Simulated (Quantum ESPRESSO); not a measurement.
# Energy-loss spectra of GaP at finite momentum

What would EELS show for GaP at finite q?

Calculated with Quantum ESPRESSO 7.5; DFT, PBE, plane waves with norm-conserving potentials (PseudoDojo), scalar-relativistic, Liouville-Lanczos linear response at finite momentum transfer.

**1. Set-up**

The structure is cubic, space group F-43m (No. 216). Conventional cell: a = 5.451 Å, b = 5.451 Å, c = 5.451 Å, α = 90.00°, β = 90.00°, γ = 90.00°. Nearest to Ga lie 4 P at 2.36 Å. Nearest to P lie 4 Ga at 2.36 Å. Farther neighbours are not listed.

**2. Ground state**

The self-consistent density comes first; it also tells whether there is a gap, which decides the occupations and the need for a Drude term.

This step: DFT, PBE, plane waves with norm-conserving potentials (PseudoDojo), scalar-relativistic, ground state (Quantum ESPRESSO 7.5).

The input, scf.in:

```
&control
  calculation = 'scf'
  prefix = 'x'
  outdir = './tmp'
  pseudo_dir = './'
  verbosity = 'high'
/
&system
  ibrav = 0
  nat = 2
  ntyp = 2
  ecutwfc = 90
  occupations = 'smearing'
  smearing = 'fd'
  degauss = 0.003675
  nbnd = 13
/
&electrons
  conv_thr = 1e-09
  electron_maxstep = 100
/
ATOMIC_SPECIES
  Ga 1.0 Ga.upf
  P 1.0 P.upf
CELL_PARAMETERS angstrom
  0.000000000000 2.725250000000 2.725250000000
  2.725250000000 0.000000000000 2.725250000000
  2.725250000000 2.725250000000 0.000000000000
ATOMIC_POSITIONS crystal
  Ga 0.000000000000 0.000000000000 0.000000000000
  P 0.750000000000 0.750000000000 0.750000000000
K_POINTS automatic
  7 7 7 0 0 0
```

Launch:

```
> mpirun -n 4 pw.x -nk 4 -in scf.in
```

The program printed:

```text
for quantum simulation of materials; please cite

     using ibrav=0 with symmetry is DISCOURAGED, use correct ibrav instead

     G-vector sticks info
     --------------------
     sticks:   dense  smooth     PW     G-vecs:    dense   smooth      PW
     Sum        1303    1303    379                31283    31283    4957

     Using Slab Decomposition

     bravais-lattice index     =            0
     lattice parameter (alat)  =       7.2832  a.u.
[...]
hartree contribution      =      52.24439531 Ry
     xc contribution           =     -46.02729653 Ry
     ewald contribution        =     -96.47762389 Ry

     convergence has been achieved in   8 iterations

     XML data file, charge density, pseudopotentials, collected wavefunctions

                                        0.00s GPU  (     164 calls)

=------------------------------------------------------------------------------=
   JOB DONE.
=------------------------------------------------------------------------------=
[key lines of the parts left out:]
!    total energy              =    -166.85705998 Ry
the Fermi energy is     8.3913 ev
```

Wall time 4.6 s (4 MPI ranks of Arm Neoverse V2, shared host); peak memory 0.07 GiB; 18 s of CPU time.

Read-outs, printed or worked out from the files:

```
total energy           : -166.9 Ry
gap on the k-mesh      : 1.593 eV
direct gap on the mesh : 1.818 eV
```

There is a gap, 1.59 eV on this mesh (points off the mesh can give less).

**3. Ground state with the final occupations**

With the gap or the metal settled, the ground state is repeated with the fitting occupations, and the later steps take its density.

Edit scf.in of step 2 so:

```diff
@@ -12,6 +12,3 @@
   ecutwfc = 90
-  occupations = 'smearing'
-  smearing = 'fd'
-  degauss = 0.003675
-  nbnd = 13
+  occupations = 'fixed'
 /
```

Launch:

```
> mpirun -n 4 pw.x -nk 4 -in scf.in
```

The program printed:

```text
[banner, memory and clock lines left out]

     using ibrav=0 with symmetry is DISCOURAGED, use correct ibrav instead

     G-vector sticks info

     bravais-lattice index     =            0
     lattice parameter (alat)  =       7.2832  a.u.
     unit-cell volume          =     273.1780 (a.u.)^3
     number of atoms/cell      =            2
     number of atomic types    =            2
     number of electrons       =        18.00
     number of Kohn-Sham states=            9
[...]
!    total energy              =    -166.85705998 Ry
     estimated scf accuracy    <          8.4E-10 Ry

     The total energy is the sum of the following terms:
     one-electron contribution =     -76.59667408 Ry
     hartree contribution      =      52.24455442 Ry
     xc contribution           =     -46.02731643 Ry
     ewald contribution        =     -96.47762389 Ry

     convergence has been achieved in  11 iterations

     XML data file, charge density, pseudopotentials, collected wavefunctions

                                        0.00s GPU  (     263 calls)
```

It took 4.7 s on 4 MPI ranks; peak memory 0.07 GiB; 18 s of CPU time.

**4. Loss function, TDDFT**

At finite momentum transfer the loss function −Im 1/ε shows plasmons and single-particle transitions.

This step: DFT, PBE, plane waves with norm-conserving potentials (PseudoDojo), scalar-relativistic, Liouville-Lanczos linear response at finite momentum transfer (Quantum ESPRESSO 7.5).

The input, eels.in:

```
&lr_input
  prefix = 'x'
  outdir = './tmp'
  restart = .false.
/
&lr_control
  calculator = 'lanczos'
  itermax = 300
  q1 = 0.18402
  q2 = 0.0
  q3 = 0.0
  approximation = 'TDDFT'
  pseudo_hermitian = .true.
/
```

The input, spectrum.in:

```
&lr_input
  prefix = 'x'
  outdir = './tmp'
  eels = .true.
  itermax0 = 300
  itermax = 20000
  extrapolation = 'osc'
  epsil = 0.02205
  units = 1
  start = 0.0
  end = 40
  increment = 0.08
/
```

Launch:

```
> mpirun -n 4 turbo_eels.x -nk 4 -in eels.in
> turbo_spectrum.x -in spectrum.in
```

The program printed:

```text
[banner, memory and clock lines left out]

     IMPORTANT: XC functional enforced from input :
     Exchange-correlation= PBE
                           (   1   4   3   4   0   0   0)
     Any further DFT definition will be discarded

     G-vector sticks info

     I. Timrov, N. Vast, R. Gebauer, and S. Baroni,
     Electron energy loss and inelastic x-ray scattering cross sections
     from time-dependent density-functional perturbation theory
     Phys. Rev. B 88, 064301 (2013); ibid. 91, 139901 (2015).

     I. Timrov, N. Vast, R. Gebauer, and S. Baroni,
     to time-dependent density-functional perturbation theory
     Comp. Phys. Commun. 196, 460 (2015).

     O. Motornyi, N. Vast, I. Timrov, O. Baseggio, S. Baroni, and A. Dal Corso
     Electron energy loss spectroscopy of bulk gold with ultrasoft
     pseudopotentials and the Liouville-Lanczos method
     Phys. Rev. B  102, 035156 (2020).

     Using the TDDFT approximation

     Transferred momentum: q = (   0.18402   0.00000   0.00000  ) in units 2*pi/a

     G-vector sticks info

     bravais-lattice index     =            0
     lattice parameter (alat)  =       7.2832  a.u.
     unit-cell volume          =     273.1780 (a.u.)^3
     number of atoms/cell      =            2
     number of atomic types    =            2
     number of electrons       =        18.00
     number of Kohn-Sham states=            9
     kinetic-energy cutoff     =      90.0000  Ry
     charge density cutoff     =     360.0000  Ry
     Exchange-correlation= PBE
                           (   1   4   3   4   0   0   0)

     celldm(1)=   7.283166  celldm(2)=   0.000000  celldm(3)=   0.000000
     celldm(4)=   0.000000  celldm(5)=   0.000000  celldm(6)=   0.000000

     crystal axes: (cart. coord. in units of alat)
               a(1) = (   0.000000   0.707107   0.707107 )
               a(2) = (   0.707107   0.000000   0.707107 )
               a(3) = (   0.707107   0.707107   0.000000 )

     reciprocal axes: (cart. coord. in units 2 pi/alat)
               b(1) = ( -0.707107  0.707107  0.707107 )
               b(2) = (  0.707107 -0.707107  0.707107 )
               b(3) = (  0.707107  0.707107 -0.707107 )

     ./Ga.upf
     Pseudo is Norm-conserving + core correction, Zval = 13.0
     Generated using ONCVPSP code by D. R. Hamann
     Using radial grid of 1902 points,  6 beta functions with:
                l(1) =   0
                l(2) =   0
                l(3) =   1
                l(4) =   1
                l(5) =   2
                l(6) =   2

     ./P.upf
     Pseudo is Norm-conserving + core correction, Zval =  5.0
     Generated using ONCVPSP code by D. R. Hamann
     Using radial grid of 1298 points,  6 beta functions with:
                l(1) =   0
                l(2) =   0
                l(3) =   1
                l(4) =   1
                l(5) =   2
                l(6) =   2

     atomic species   valence    mass     pseudopotential
     Ga               13.00     1.00000     Ga( 1.00)
     P                 5.00     1.00000     P ( 1.00)

     24 Sym. Ops. (no inversion) found

   Cartesian axes

     site n.     atom                  positions (alat units)
         1        Ga     tau(   1) = (   0.0000000   0.0000000   0.0000000  )
         2        P      tau(   2) = (   1.0606602   1.0606602   1.0606602  )

     number of k points=   224

     Number of k-points >= 100: set verbosity='high' to print them.

     Dense  grid:    31283 G-vectors     FFT dimensions: (  45,  45,  45)

     The potential is recalculated from file :

     Starting wfcs are   13 atomic wfcs

     Band Structure Calculation
     Davidson diagonalization with overlap

     ethr =  1.00E-11,  avg # of iterations = 14.1

     End of band structure calculation

     Number of k-points >= 100: set verbosity='high' to print the bands.

     highest occupied level (ev):     7.6148

     XML data file, pseudopotentials, collected wavefunctions

     bravais-lattice index     =            0
     lattice parameter (a_0)   =       7.2832  a.u.
     unit-cell volume          =     273.1780 (a.u.)^3
     number of atoms/cell      =            2
     number of atomic types    =            2
     kinetic-energy cut-off    =      90.0000  Ry
     charge density cut-off    =     360.0000  Ry
     Exchange-correlation= PBE
                           (   1   4   3   4   0   0   0)

     celldm(1)=    7.28317  celldm(2)=    0.00000  celldm(3)=    0.00000
     celldm(4)=    0.00000  celldm(5)=    0.00000  celldm(6)=    0.00000

     crystal axes: (cart. coord. in units of a_0)
               a(1) = (  0.0000  0.7071  0.7071 )
               a(2) = (  0.7071  0.0000  0.7071 )
               a(3) = (  0.7071  0.7071  0.0000 )

     reciprocal axes: (cart. coord. in units 2 pi/a_0)
               b(1) = ( -0.7071  0.7071  0.7071 )
               b(2) = (  0.7071 -0.7071  0.7071 )
               b(3) = (  0.7071  0.7071 -0.7071 )

     Atoms inside the unit cell:

   Cartesian axes

     site n.  atom      mass           positions (a_0 units)
        1     Ga      1.0000   tau( 1) = (    0.00000    0.00000    0.00000  )
        2     P       1.0000   tau( 2) = (    1.06066    1.06066    1.06066  )

      4 Sym.Ops. (no q -> -q+G )

                                    s                        frac. trans.

      isym =  1     identity

 cryst.   s( 1) = (     1          0          0      )
                  (     0          1          0      )
                  (     0          0          1      )

 cart.    s( 1) = (  1.0000000 -0.0000000  0.0000000 )
                  ( -0.0000000  1.0000000  0.0000000 )
                  ( -0.0000000  0.0000000  1.0000000 )

 cryst.   s( 2) = (    -1          0          0      )
                  (    -1          0          1      )
                  (    -1          1          0      )

 cart.    s( 2) = (  1.0000000  0.0000000 -0.0000000 )
                  ( -0.0000000 -1.0000000 -0.0000000 )
                  ( -0.0000000 -0.0000000 -1.0000000 )

 cryst.   s( 3) = (    -1          0          0      )
                  (    -1          1          0      )
                  (    -1          0          1      )

 cart.    s( 3) = (  1.0000000 -0.0000000  0.0000000 )
                  ( -0.0000000 -0.0000000 -1.0000000 )
                  ( -0.0000000 -1.0000000 -0.0000000 )

 cryst.   s( 4) = (     1          0          0      )
                  (     0          0          1      )
                  (     0          1          0      )

 cart.    s( 4) = (  1.0000000  0.0000000 -0.0000000 )
                  ( -0.0000000  0.0000000  1.0000000 )
                  ( -0.0000000  1.0000000  0.0000000 )

     G cutoff =  483.7079  (  31283 G-vectors)     FFT grid: ( 45, 45, 45)
     number of k points=   224
                       cart. coord. in units 2pi/a_0
        k(    1) = (   0.0000000   0.0000000   0.0000000), wk =   0.0058309
        k(    2) = (   0.1840200   0.0000000   0.0000000), wk =   0.0000000
        k(    3) = (   0.1010153   0.1010153  -0.1010153), wk =   0.0116618
        k(    4) = (   0.2850353   0.1010153  -0.1010153), wk =   0.0000000
        k(    5) = (   0.2020305   0.2020305  -0.2020305), wk =   0.0116618
        k(    6) = (   0.3860505   0.2020305  -0.2020305), wk =   0.0000000
        k(    7) = (   0.3030458   0.3030458  -0.3030458), wk =   0.0116618
        k(    8) = (   0.4870658   0.3030458  -0.3030458), wk =   0.0000000
        k(    9) = (   0.2020305  -0.0000000   0.0000000), wk =   0.0058309
        k(   10) = (   0.3860505  -0.0000000   0.0000000), wk =   0.0000000
        k(   11) = (   0.3030458   0.1010153  -0.1010153), wk =   0.0116618
        k(   12) = (   0.4870658   0.1010153  -0.1010153), wk =   0.0000000
        k(   13) = (   0.4040610   0.2020305  -0.2020305), wk =   0.0116618
        k(   14) = (   0.5880810   0.2020305  -0.2020305), wk =   0.0000000
        k(   15) = (  -0.2020305  -0.4040610   0.4040610), wk =   0.0116618
        k(   16) = (  -0.0180105  -0.4040610   0.4040610), wk =   0.0000000
[...]
k(  217) = (   0.4040610   0.6060915  -0.0000000), wk =   0.0233236
        k(  218) = (   0.5880810   0.6060915  -0.0000000), wk =   0.0000000
        k(  219) = (   0.6060915   0.0000000  -0.4040610), wk =   0.0233236
        k(  220) = (   0.7901115   0.0000000  -0.4040610), wk =   0.0000000
        k(  221) = (  -0.6060915  -0.0000000  -0.4040610), wk =   0.0233236
        k(  222) = (  -0.4220715  -0.0000000  -0.4040610), wk =   0.0000000
        k(  223) = (  -0.0000000  -0.4040610  -0.6060915), wk =   0.0233236
        k(  224) = (   0.1840200  -0.4040610  -0.6060915), wk =   0.0000000

     ./Ga.upf
     Pseudo is Norm-conserving + core correction, Zval = 13.0
     Generated using ONCVPSP code by D. R. Hamann
     Using radial grid of 1902 points,  6 beta functions with:
                l(1) =   0
                l(2) =   0
                l(3) =   1
                l(4) =   1
                l(5) =   2
                l(6) =   2

     ./P.upf
     Pseudo is Norm-conserving + core correction, Zval =  5.0
     Generated using ONCVPSP code by D. R. Hamann
     Using radial grid of 1298 points,  6 beta functions with:
                l(1) =   0
                l(2) =   0
                l(3) =   1
                l(4) =   1
                l(5) =   2
                l(6) =   2

     LANCZOS LINEAR-RESPONSE SPECTRUM CALCULATION

     Using the pseudo-Hermitian Lanczos algorithm

     Number of Lanczos iterations =    300

     Lanczos iteration:      1
     alpha(00000001)=  0.000000
     beta (00000001)=  0.686597
     gamma(00000001)=  0.686597
     z1=       1  0.000000000000000E+00  0.000000000000000E+00

     Lanczos iteration:      2
     alpha(00000002)=  0.000000
     beta (00000002)= 19.127704
     gamma(00000002)= 19.127704
     z1=       1  0.358954294688853E-01  0.485293833412805E-17

     Lanczos iteration:      3
     alpha(00000003)=  0.000000
     beta (00000003)= 25.657456
     gamma(00000003)= 25.657456
     z1=       1  0.000000000000000E+00  0.000000000000000E+00

     Lanczos iteration:      4
     alpha(00000004)=  0.000000
     beta (00000004)= 32.534798
     gamma(00000004)= 32.534798
     z1=       1 -0.283077027328289E-01  0.595207107438052E-14

     Lanczos iteration:      5
     alpha(00000005)=  0.000000
     beta (00000005)= 45.078549
     gamma(00000005)= 45.078549
     z1=       1  0.000000000000000E+00  0.000000000000000E+00

     Lanczos iteration:      6
     alpha(00000006)=  0.000000
     beta (00000006)= 44.925779
     gamma(00000006)= 44.925779
     z1=       1  0.284039627568359E-01 -0.920298486762948E-14

     Lanczos iteration:      7
     alpha(00000007)=  0.000000
     beta (00000007)= 43.349939
     gamma(00000007)= 43.349939
     z1=       1  0.000000000000000E+00  0.000000000000000E+00

     Lanczos iteration:      8
     alpha(00000008)=  0.000000
     beta (00000008)= 47.943701
     gamma(00000008)= 47.943701
     z1=       1 -0.256824155967704E-01  0.111687235667645E-13

     Lanczos iteration:      9
     alpha(00000009)=  0.000000
     beta (00000009)= 50.730682
     gamma(00000009)= 50.730682
     z1=       1  0.000000000000000E+00  0.000000000000000E+00

     Lanczos iteration:     10
     alpha(00000010)=  0.000000
     beta (00000010)= 43.664318
     gamma(00000010)= 43.664318
     z1=       1  0.298386992160063E-01 -0.157320128558944E-13

[... 280 further cycles ...]
     Lanczos iteration:    291
     alpha(00000291)=  0.000000
     beta (00000291)= 44.932133
     gamma(00000291)= 44.932133
     z1=       1  0.000000000000000E+00  0.000000000000000E+00

     Lanczos iteration:    292
     alpha(00000292)=  0.000000
     beta (00000292)= 45.484521
     gamma(00000292)= 45.484521
     z1=       1 -0.499075990420940E-02 -0.621774966142765E-13

     Lanczos iteration:    293
     alpha(00000293)=  0.000000
     beta (00000293)= 44.985521
     gamma(00000293)= 44.985521
     z1=       1  0.000000000000000E+00  0.000000000000000E+00

     Lanczos iteration:    294
     alpha(00000294)=  0.000000
     beta (00000294)= 45.286475
     gamma(00000294)= 45.286475
     z1=       1  0.495759353500268E-02  0.626214430990749E-13

     Lanczos iteration:    295
     alpha(00000295)=  0.000000
     beta (00000295)= 45.034759
     gamma(00000295)= 45.034759
     z1=       1  0.000000000000000E+00  0.000000000000000E+00

     Lanczos iteration:    296
     alpha(00000296)=  0.000000
     beta (00000296)= 45.547849
     gamma(00000296)= 45.547849
     z1=       1 -0.490174693377049E-02 -0.627170468607986E-13

     Lanczos iteration:    297
     alpha(00000297)=  0.000000
     beta (00000297)= 44.829903
     gamma(00000297)= 44.829903
     z1=       1  0.000000000000000E+00  0.000000000000000E+00

     Lanczos iteration:    298
     alpha(00000298)=  0.000000
     beta (00000298)= 45.577384
     gamma(00000298)= 45.577384
     z1=       1  0.482135697811892E-02  0.624416027577798E-13

     Lanczos iteration:    299
     alpha(00000299)=  0.000000
     beta (00000299)= 44.902689
     gamma(00000299)= 44.902689
     z1=       1  0.000000000000000E+00  0.000000000000000E+00

     Lanczos iteration:    300
     alpha(00000300)=  0.000000
     beta (00000300)= 45.520820
     gamma(00000300)= 45.520820
     z1=       1 -0.475588735074921E-02 -0.623044410185650E-13
     End of Lanczos iterations

     Finished linear response calculation...

                                        0.00s GPU  (     150 calls)
                                        0.00s GPU  (    4200 calls)

     US routines

     EELS routines
                                        0.00s GPU  (     150 calls)
```

It took 4.2 min on 4 MPI ranks; peak memory 0.24 GiB.

This step gave:

- f-sum rule violated by: 59.31 %
- centre of weight of the strongest loss peak in the window: 16.90 eV

(Continued in part 2 of 2.)

[Machine, clock, banner and «Message from routine» lines are left out of the logs.]

[Logs are printed without paths, hosts, clocks, repeated set-up lines and the standing remarks that a program may print on its own settings, such as how far it seeks lower states.]

[Hosts, paths, dates, database ids (printed as entryN), source tags and the programs' standing remarks are cut or masked in the printed files.]
